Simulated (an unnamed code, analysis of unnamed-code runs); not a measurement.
# The hydrogen interstitial H_i (bond centre, by As) in AlAs (F-43m) at charge +1, part 2 of 2

Aim: the structure, spin and electronic states of H_i (bond centre, by As) in AlAs (F-43m) with charge +1. The model is a cell of 54 host atoms with 1 H put in.

unnamed code; plane-wave PAW DFT, PBE; relaxation and single points of a defect supercell at fixed charge in a uniform background.

So far: The structure; Geometry, PBE.

**3. Levels and charges at this geometry**

Level of this step: plane-wave PAW DFT, PBE; single point of a charged defect supercell on the structure relaxed with PBE; PAW set soft_1 (unnamed code).

Defect states can disperse in a cell of this size, so the energy is taken again at a 2×2×2 shifted mesh, on the relaxed structure. This run also reports how far each state near the gap is spread.

The sampling is now a 2×2×2 shifted mesh.

qp1.point/input.yaml reads:

```yaml
crystal:
  checkpoint: "../qp1.relax_smeared.run"
  host: checkpoint
total_charge: 1
basis:
  ecutwfc: 420
  xc_grid: 2
hamiltonian:
  xc: pbe
  pseudopotentials: { kind: paw, paw: { folder: soft_1 } }
kpoints:
  mp_grid: { grid: [2, 2, 2], shift: [0.5, 0.5, 0.5] }
scf:
  occupations: { method: fermi_dirac, width: 0.01 }
  max_iter: 60
output:
  forces: true
  eigenvalues: true
  charged_corrections:
    epsilon: 9.51
    static_epsilon: 11.54
    defect_position: [0.375, 0.375, 0.541667]
  eigenstates: { localisation: true }
  populations: true
  band_densities: [{ bands: [v1, v1] }, { bands: [c1, c1] }]
  write_density: true
  write_potential: true
  volumetric_format: npy
checkpoint:
  read: "../qp1.relax_smeared.run"
  write: "../qp1.point.run"
  compress: false
  write_wavefunctions: false
  write_every: 100000
```

Launch:

```console
$ dft run input.yaml --threads 4 --pin off --max-ram 7536MiB --backend cpu --events-out ev --progress --plain --runs-dir out
```

Numbers of over 12 decimals in the logs are rounded to 6 here.

The program printed:

```text
[...]
crystal.checkpoint: the structure is that of <dir>, a `relax` run, at its step 9: its result, under pbe at a charge of 1 e; 55 atoms read, 0 with a starting moment; crystal.structure_sha256 for this input is
[...]
Crystal: 55 atoms, lattice volume = 1268.332 Å³
Basis set: ecut = 420 eV, 24933 PW (Γ), exchange–correlation on 180×180×180 points (8 copies of the dense FFT grid, shifted against one another)
Bands: 298, of which v1, the nominal top of the filled ones, is band 243 counted from 1 (242 counted from 0)
Symmetry: 1 space group operations
[...]
k-points: 4 of 8 (time reversal used)
[...]
iter 1 solved again at ethr=1.17e-4 eV; its pass at ethr=3.10e-3 eV (dr2=5.71e-1 eV) is discarded
[...]
SCF iter   9: F=-145675.956296 eV  HF=-145675.956296 eV  |F-HF|=8.91e-9  |Δ(HF+E_count)|=   1.20e-8  Δρ=6.29e-7  dr2=9.12e-9  ethr=8.57e-12  ⟨swp⟩=7.8  Hψ=7148  notcnv=0
SCF 1 converged in 9 iterations: F = -145675.956296 eV  dr2 = 9.12e-9
[...]
SCF converged after 9 iterations
Free energy (F): -145675.956296 eV
[...]
Internal energy: -145675.956296 eV  (E = F + TS)
E sigma→0 (E₀):  -145675.956296 eV
Fermi energy:    6.420549 eV
[...]
--- Forces (eV/Å), atoms counted from 1 ---
  atom   1  Al    -0.00166456    -0.00164579     0.00427948
  atom   2  As    -0.01015562    -0.00926764     0.00900303
  [... 9 atoms left out ...]
  atom  12  As     0.03364310    -0.11020008    -0.03184901
  [... 11 atoms left out ...]
  atom  24  As    -0.11031636     0.03305957    -0.03140269
  [... 2 atoms left out ...]
  atom  27  Al     0.03920737     0.03939810    -0.01365464
  atom  28  As    -0.05917624    -0.05447506     0.04794161
  atom  29  Al    -0.06855734    -0.06940083     0.06237911
  atom  30  As     0.03819132     0.03806868     0.12222099
  [... 2 atoms left out ...]
  atom  33  Al     0.00423990     0.03472492    -0.03890480
  [... 6 atoms left out ...]
  atom  40  As    -0.03607179    -0.01081538     0.00132375
  [... 4 atoms left out ...]
  atom  45  Al     0.03600083     0.00441651    -0.04030475
  [... 9 atoms left out ...]
  atom  55  H      0.19334655     0.19417375    -0.18975074
  max |Σ_I F_I| component: 7.88e-6 eV/Å
--- Charged-cell corrections in eV (Makov–Payne, q = +1.000 e, ε = 9.510 of the electrons, 11.540 with the ions) ---
[...]
E_corr1          = +0.202009  (monopole, q²α_M/2εL)
  F Makov-Payne    = n/a  (the rows are of the electrons' constant alone; dft place-levels tells what screens the charge)
[...]
--- Band table (eV) ---
[...]
[... further k-points left out ...]
--- Löwdin populations: 55 sites ---
  site symbol       q [e]
     0     Al      2.6082
     1     As     15.3145
  [... 9 atoms left out ...]
    11     As     15.3109
  [... 11 atoms left out ...]
    23     As     15.3111
  [... 2 atoms left out ...]
    26     Al      2.6169
    27     As     15.0395
    28     Al      2.5161
    29     As     15.3109
  [... 2 atoms left out ...]
    32     Al      2.6179
  [... 6 atoms left out ...]
    39     As     15.3138
  [... 4 atoms left out ...]
    44     Al      2.6181
  [... 9 atoms left out ...]
    54      H      1.0569
  spilling = 0.002838 (of n_electrons = 486.000000)
--- Band densities, each state counted as filled ---
  window                                       electrons  max residual (eV)  cut levels
  bands: [v1, v1]                               2.000000             2.8e-9           0
  bands: [c1, c1]                               2.000000             4.2e-4           0
```

It took 2.5 min on 4 threads of Arm Neoverse V2, shared host; peak memory 6.1 GiB; 9.8 min of CPU time.

Reading the cycles: dr2 is the Hartree energy of the density residual (eV), the measure of convergence; HF is the Harris–Foulkes estimate of the energy, which meets the free energy F at convergence.

Under PBE at a 2×2×2 shifted mesh the largest force component on this structure is 0.19 eV/Å, so it isn't at rest in these settings.

From eigenstates.tsv, first k-point; energies on the run's zero. The participation number counts the atoms that a state is spread over, of 55; bands count from 0.

```tsv
spin	band	energy (eV)	occupation	participation	largest share on	share
both	237	5.095	2.00	43.0	As34	0.04
both	238	5.131	2.00	40.8	As10	0.04
both	239	5.264	2.00	44.0	As2	0.04
both	240	5.274	2.00	45.0	As2	0.03
both	241	5.643	2.00	40.7	As52	0.04
both	242	5.656	2.00	42.1	As8	0.03
both	243	7.183	0.00	10.5	As28	0.18
both	244	7.718	0.00	33.8	Al29	0.08
both	245	7.773	0.00	48.0	Al3	0.04
both	246	7.818	0.00	48.8	Al3	0.03
both	247	7.886	0.00	45.8	Al49	0.04
```

Under PBE at the first k-point of a 2×2×2 shifted mesh, the highest filled state is spread over 42 of 55 atoms, and the lowest empty one, 1.53 eV above it, is spread over 10 of 55 atoms.

Löwdin populations of the atoms near the centre, and their excess over far atoms of the same element, which can also hold differences between inequivalent host sites (the log counts sites from 0):

```tsv
atom	distance from the centre (Å)	electrons	excess
H55	0.15	1.057	-
As28	1.69	15.040	-0.275
Al29	1.74	2.516	-0.094
As24	3.18	15.311	-0.003
As30	3.18	15.311	-0.003
As12	3.18	15.311	-0.003
Al45	3.26	2.618	0.008
Al27	3.26	2.617	0.007
```

Smooth density of the highest filled band in the ac plane at fractional y = 0.375, through the centre, with atoms of Al and As and H within 0.45 Å of it.

Ten even steps from '0' (0.00 × 1e-2 Å⁻³) to '9' (1.30 × 1e-2 Å⁻³), each cell a mean:
```
0000011211000000112210000000122100
1100000000011000000000111000000000
2221000000012210000000233210000001
3442100000013332100000245421000001
1333210000012334320000124443210000
0111332100000013653100001225531000
0001344310000013675310000025764200
0000122220000001344320000013454210
0000001110000000011110000000111100
1100000000000000000000111000000001
3321000000001100000001233210000001
3554200000001210000000246531000001
2455531000000111000000134554210000
0112574210000012321000001236641000
0001587520000013564200000136974200
0000245531000002465310000013554200
0000011211000000123210000000111100
1100000000011000000000111000000001
3321000000012210000000122100000001
3553200000013321000000134321000001
2445531000012334310000123433100000
0122685310000124653100001225531000
0002699631000014896310000036974200
0000256541000002465420000013665310
```
Columns run along a (12.2 Å), rows up along c (12.2 Å). Atoms in or near the plane, at fractional coordinates: Al at (0.00, 0.00), As at (0.08, 0.09), Al at (0.00, 0.34), As at (0.08, 0.42), Al at (0.00, 0.67), As at (0.08, 0.75), Al at (0.33, 0.00), As at (0.42, 0.08), Al at (0.33, 0.33), As at (0.42, 0.75), Al at (0.67, 0.00), As at (0.75, 0.08), Al at (0.68, 0.33), As at (0.75, 0.42) and more.

Smooth density of the lowest empty band in the ac plane at fractional y = 0.375, through the centre, with atoms of Al and As and H within 0.45 Å of it.

Ten even steps from '0' (0.000 Å⁻³) to '9' (0.072 Å⁻³), each cell a mean:
```
0000000000000000000000000000000110
0000000000000000000000000000000011
1000001100000110000000000000000001
1000001111000011000000000000000000
0000001111100000000000000000000000
0000000000000000000000000000000000
0000000000000000000000000000000000
0000000123332100000000000000000000
0000000125897410000000000000000000
0000000013699631000000000000000000
0000000000247620000000000000000000
0000000000001100000000000000000000
0000000000001232100000000000000000
0000000000002467521000000000000000
0000000000000122220000000000000000
0000000000000000000000000000000000
0000000000000000111000000000000000
0000000000000000111110000000000000
0000000000000000000000000000000000
0000000000000000000000000000000000
0000000000000000000000000000000000
0000000000000000000000000000000000
0000000000000110000000000000000000
0000000000000000000000000000000000
```
Columns run along a (12.2 Å), rows up along c (12.2 Å). Atoms in or near the plane, at fractional coordinates: Al at (0.00, 0.00), As at (0.08, 0.09), Al at (0.00, 0.34), As at (0.08, 0.42), Al at (0.00, 0.67), As at (0.08, 0.75), Al at (0.33, 0.00), As at (0.42, 0.08), Al at (0.33, 0.33), As at (0.42, 0.75), Al at (0.67, 0.00), As at (0.75, 0.08), Al at (0.68, 0.33), As at (0.75, 0.42) and more.

Electrostatic potential energy in the ac plane at fractional y = 0.375, through the centre, with atoms of Al and As and H within 0.45 Å of it. With pseudopotentials it is smooth inside the atoms' cores, unlike the true potential.

Values in units of 1e0 eV, 13 rows by 16 columns, each cell a mean:
```
-8.1  2.4  8.1  7.4 -2.5 -6.9 -2.7  7.3  8.0  1.4 -5.7 -7.3  5.5  8.1  5.5 -4.9
-0.1  2.5  8.2  9.0  7.8  2.4  0.1  7.0  9.6  9.0  4.6 -0.5  5.2  9.3  9.5  6.8
-6.2 -2.0 -1.5  4.6  3.4 -0.4 -5.1 -3.3  5.6  8.0  5.4 -7.3 -2.7  2.8  8.1  7.1
-2.1 -3.4 -7.5 -1.0 -9.8 -5.2 -3.7 -5.4 -1.9 -2.6 -3.5 -3.0 -2.8 -6.0  0.2 -4.8
-7.5  2.8  6.0  6.6 -2.4 -7.4  3.3  6.1  6.4 -2.2 -5.7 -6.1  4.3  5.5  2.1 -6.6
-2.8  3.7  8.9  9.6  8.2  0.2  0.4  8.8  9.6  8.0  0.7 -2.0  6.0  9.4  8.9  3.3
-4.3 -4.3  3.0  9.1  9.1  4.7 -6.7  4.6  9.0  9.2  5.5 -6.7 -2.9  6.4  9.1  7.8
-2.2  0.3 -6.1  3.5  2.3  3.8 -8.5 -7.4  1.4  3.8  2.3 -4.2  0.7 -4.9  2.8  0.1
-5.6  0.6 -0.3  2.0 -8.3 -5.7 -1.8 -6.3 -3.4 -3.2 -7.0 -4.3 -0.3  1.3 -0.6 -6.7
-6.4  2.7  8.7  8.2 -0.4 -6.9 -1.7  6.8  7.3  5.6 -4.1 -7.4  3.9  8.9  7.7 -1.4
-1.4 -1.9  6.8  9.5  8.6  2.7 -2.6  4.8  9.2  9.3  6.2 -2.6  1.3  8.5  9.5  7.8
-4.1  2.0 -4.3  5.4  4.8  0.9 -3.7 -2.9  3.2  5.9  4.9 -6.3  0.1 -1.5  5.6  4.9
-3.7 -2.7 -5.1  1.1 -8.0 -4.9 -2.7 -5.3 -0.9 -5.2 -5.9 -2.5 -4.0 -4.5 -1.9 -7.2
```
Columns run along a (12.2 Å; values clipped at the 3rd and 97th percentile), rows up along c (12.2 Å). Atoms in or near the plane, at fractional coordinates: Al at (0.00, 0.00), As at (0.08, 0.09), Al at (0.00, 0.34), As at (0.08, 0.42), Al at (0.00, 0.67), As at (0.08, 0.75), Al at (0.33, 0.00), As at (0.42, 0.08), Al at (0.33, 0.33), As at (0.42, 0.75), Al at (0.67, 0.00), As at (0.75, 0.08), Al at (0.68, 0.33), As at (0.75, 0.42) and more.

**4. A twin run**

The first relaxation is repeated from another random start, with a change in its input.

qp1.try0/input.yaml reads:

```yaml
crystal:
  lattice:
    - [0.0, 8.59147359, 8.59147359]
    - [8.59147359, 0.0, 8.59147359]
    - [8.59147359, 8.59147359, 0.0]
  atoms:
    - { symbol: Al, position: [0.0, 0.0, 0.0] }
    - { symbol: As, position: [0.08333333, 0.08333333, 0.08333333] }
[... 9 atom lines left out ...]
    - { symbol: As, position: [0.08333333, 0.41666667, 0.75] }
[... 11 atom lines left out ...]
    - { symbol: As, position: [0.41666667, 0.08333333, 0.75] }
[... 2 atom lines left out ...]
    - { symbol: Al, position: [0.33333333, 0.33333333, 0.33333333] }
    - { symbol: As, position: [0.41666667, 0.41666667, 0.41666667] }
    - { symbol: Al, position: [0.33333333, 0.33333333, 0.66666667] }
    - { symbol: As, position: [0.41666667, 0.41666667, 0.75] }
[... 2 atom lines left out ...]
    - { symbol: Al, position: [0.33333333, 0.66666667, 0.33333333] }
[... 1 atom line left out ...]
    - { symbol: Al, position: [0.33333333, 0.66666667, 0.66666667] }
[... 5 atom lines left out ...]
    - { symbol: Al, position: [0.66666667, 0.0, 0.66666667] }
[... 3 atom lines left out ...]
    - { symbol: Al, position: [0.66666667, 0.33333333, 0.33333333] }
[... 1 atom line left out ...]
    - { symbol: Al, position: [0.66666667, 0.33333333, 0.66666667] }
[... 7 atom lines left out ...]
    - { symbol: H, position: [0.375, 0.375, 0.541667] }
  host:
    repeats: [3, 3, 3]
    atoms:
      - { symbol: Al, position: [0.0, 0.0, 0.0] }
      - { symbol: As, position: [0.25, 0.25, 0.25] }
total_charge: 1
basis:
  ecutwfc: 420
  xc_grid: 2
hamiltonian:
  xc: pbe
  pseudopotentials: { kind: paw, paw: { folder: soft_1 } }
kpoints:
  mp_grid: { grid: [1, 1, 1] }
scf:
  occupations: { method: fermi_dirac, width: 0.01 }
  max_iter: 60
output:
  forces: true
  charged_corrections:
    epsilon: 9.51
    static_epsilon: 11.54
    defect_position: [0.375, 0.375, 0.541667]
relax:
  f_tol: 0.05
  max_steps: 40
  random_displacement: { amplitude: 0.05, seed: 7808 }
```

The program printed:

```text
[...]
Crystal: 55 atoms, lattice volume = 1268.332 Å³
Basis set: ecut = 420 eV, 24933 PW (Γ), exchange–correlation on 180×180×180 points (8 copies of the dense FFT grid, shifted against one another)
Bands: 298, of which v1, the nominal top of the filled ones, is band 243 counted from 1 (242 counted from 0)
Symmetry: 1 space group operations
k-points: 1
[...]
SCF iter   1: F=—  HF=-145666.955386 eV  |F-HF|=—  |Δ(HF+E_count)|=         —  Δρ=4.23e-2  dr2=2.95e1  ethr=3.10e-3  ⟨swp⟩=5.0  Hψ=1042  notcnv=0  defer=39
[...]
SCF iter   8: F=-145660.201678 eV  HF=-145660.201673 eV  |F-HF|=4.48e-6  |Δ(HF+E_count)|=   8.59e-6  Δρ=1.52e-5  dr2=3.29e-6  ethr=5.18e-9  ⟨swp⟩=4.0  Hψ=1015  notcnv=0
SCF 1 converged in 8 iterations: F = -145660.201678 eV  dr2 = 3.29e-6
[...]
relax step   1: F+E_penalty+E_count = -145660.20167788 eV  Δ(F+E_penalty+E_count) = +0.000e0 eV  max|allowed force component| = 7.571e0 eV/Å  Δτ_max = 0.0000 Å  (8 SCF iters, dr2 threshold 6.25e-5 eV, accepted)
[...]
relax step   2: F+E_penalty+E_count = -145663.44452767 eV  Δ(F+E_penalty+E_count) = -3.243e0 eV  max|allowed force component| = 3.167e0 eV/Å  Δτ_max = 0.1979 Å  (6 SCF iters, dr2 threshold 1.00e-4 eV, accepted)
[...]
relax step   5: F+E_penalty+E_count = -145664.81733705 eV  Δ(F+E_penalty+E_count) = -3.142e-2 eV  max|allowed force component| = 1.561e-1 eV/Å  Δτ_max = 0.0592 Å  (5 SCF iters, dr2 threshold 1.77e-5 eV, accepted)
[...]
atom  27  Al     0.00026942    -0.00010437    -0.00086405
  atom  28  As     0.00656132     0.00600448    -0.00594756
  atom  29  Al    -0.00239333    -0.00155842     0.00123369
  atom  30  As     0.00080852    -0.00030035    -0.00329953
  [... 2 atoms left out ...]
  atom  33  Al     0.00216934     0.00008637    -0.00042104
  [... 11 atoms left out ...]
  atom  45  Al     0.00021926     0.00087502    -0.00050649
  [... 1 atom left out ...]
  atom  47  Al    -0.00237855     0.00118290     0.00005501
  [... 7 atoms left out ...]
  atom  55  H     -0.01189997    -0.00962558     0.00994871
  max |Σ_I F_I| component: 6.46e-6 eV/Å
--- Charged-cell corrections in eV (Makov–Payne, q = +1.000 e, ε = 11.540) ---
[...]
E_corr1          = +0.166473  (monopole, q²α_M/2εL)
[...]
--- Band table (eV) ---
[...]
--- Relaxed structure (8 steps of the walk, 8 accepted, 0 SCFs on fresh bases) ---
  F+E_penalty+E_count = -145664.82345483 eV   max|allowed force component| = 1.190e-2 eV/Å
  atoms:
    - { symbol: Al, position: [-0.001761, -0.001349, 0.003184] }
    - { symbol: As, position: [0.081448, 0.081925, 0.086654] }
    [... 9 atoms left out ...]
    - { symbol: As, position: [0.076932, 0.417134, 0.754387] }
    [... 11 atoms left out ...]
    - { symbol: As, position: [0.416929, 0.077366, 0.754041] }
    [... 2 atoms left out ...]
    - { symbol: Al, position: [0.329432, 0.330020, 0.326443] }
    - { symbol: As, position: [0.430723, 0.431687, 0.372052] }
    - { symbol: Al, position: [0.315840, 0.316108, 0.717500] }
    - { symbol: As, position: [0.416834, 0.417153, 0.754349] }
    [... 2 atoms left out ...]
    - { symbol: Al, position: [0.329658, 0.680212, 0.325705] }
    [... 11 atoms left out ...]
    - { symbol: Al, position: [0.679303, 0.330012, 0.326508] }
    [... 1 atom left out ...]
    - { symbol: Al, position: [0.667946, 0.329859, 0.668421] }
    [... 7 atoms left out ...]
    - { symbol: H, position: [0.377375, 0.382286, 0.527732] }
[key lines of the parts left out:]
SCF converged after 6 iterations
Free energy (F): -145664.823455 eV
Fermi energy:    6.429653 eV
```

It took 73 s on 4 threads; peak memory 1.6 GiB; 4.6 min of CPU time.

What was changed: loose forces. The energy stays within 0.1 meV, so this change doesn't matter here.

From the caveats of place-levels on the PBE run of this state at a 2×2×2 shifted mesh, each cut to its opening words:

- charge +1: it parts from the run at its places by a charge that spreads by about 3.4 Å along one vector (1.7 Å or more is wide), by its potential at epsilon 9.51, taken [...]
- charge +1: its displacements don't fall off away from the defect: farther atoms stand 0.012 Å off the host's places

**5. Results**

| Property | Result |
| --- | --- |
| charge | +1 |
| total moment | none, the run has no spin polarisation |
| energy gained in the first finished relaxation of this state as set up | 4.73 eV, from the start as set up |
| largest displacement from the places given at the start | 0.49 Å |
| neighbours of H55 | As 1.54, Al 1.88, Al 3.16, Al 3.17, Al 3.17, As 3.27, As 3.28, As 3.28 Å |
| highest filled state at the first k-point | spread over 42 of 55 atoms |
| lowest empty state at the first k-point | 1.53 eV above it, spread over 10 of 55 atoms |

At charge +1 the cell relaxes by 4.73 eV from its start (a figure that depends in part on that start) in its first finished relaxation; after the last one (PBE) atoms stand up to 0.49 Å from the places given at the start; at the first k-point the highest filled state is spread over 42 of 55 atoms and the lowest empty one lies 1.53 eV above it. place-levels (PBE) holds charge +1 at 0 μB, and puts (+1/0) at 1.41 eV above the valence top, with a gap of 1.50 eV. The energy fell by 4.727 eV from the randomly displaced start; against the sites as typed, Al29 ends farthest off, by 0.49 Å, once the mean shift is taken out. Against a neutral run at the same places, place-levels reads the difference in charge as wide (3.42 Å where it is widest against the cell, wide from 1.72 Å); the carrier so read can be that of either run. Keep in mind: PBE makes the gap too small and tends to spread out bound carriers; force components of up to 0.19 eV/Å remain in a run at the final settings.

[Logs are printed without paths, hosts, clocks, repeated set-up lines and the standing remarks that a program may print on its own settings, such as how far it seeks lower states.]

[Hosts, paths, dates, database ids (printed as entryN), source tags and the programs' standing remarks are cut or masked in the printed files.]

[A defect's name tells the site on which it was built; relaxed atoms can leave that site.]

[For some hosts the program warned that the k-mesh of the response run may be too coarse for force constants and the static dielectric constant; such warnings are not shown here.]
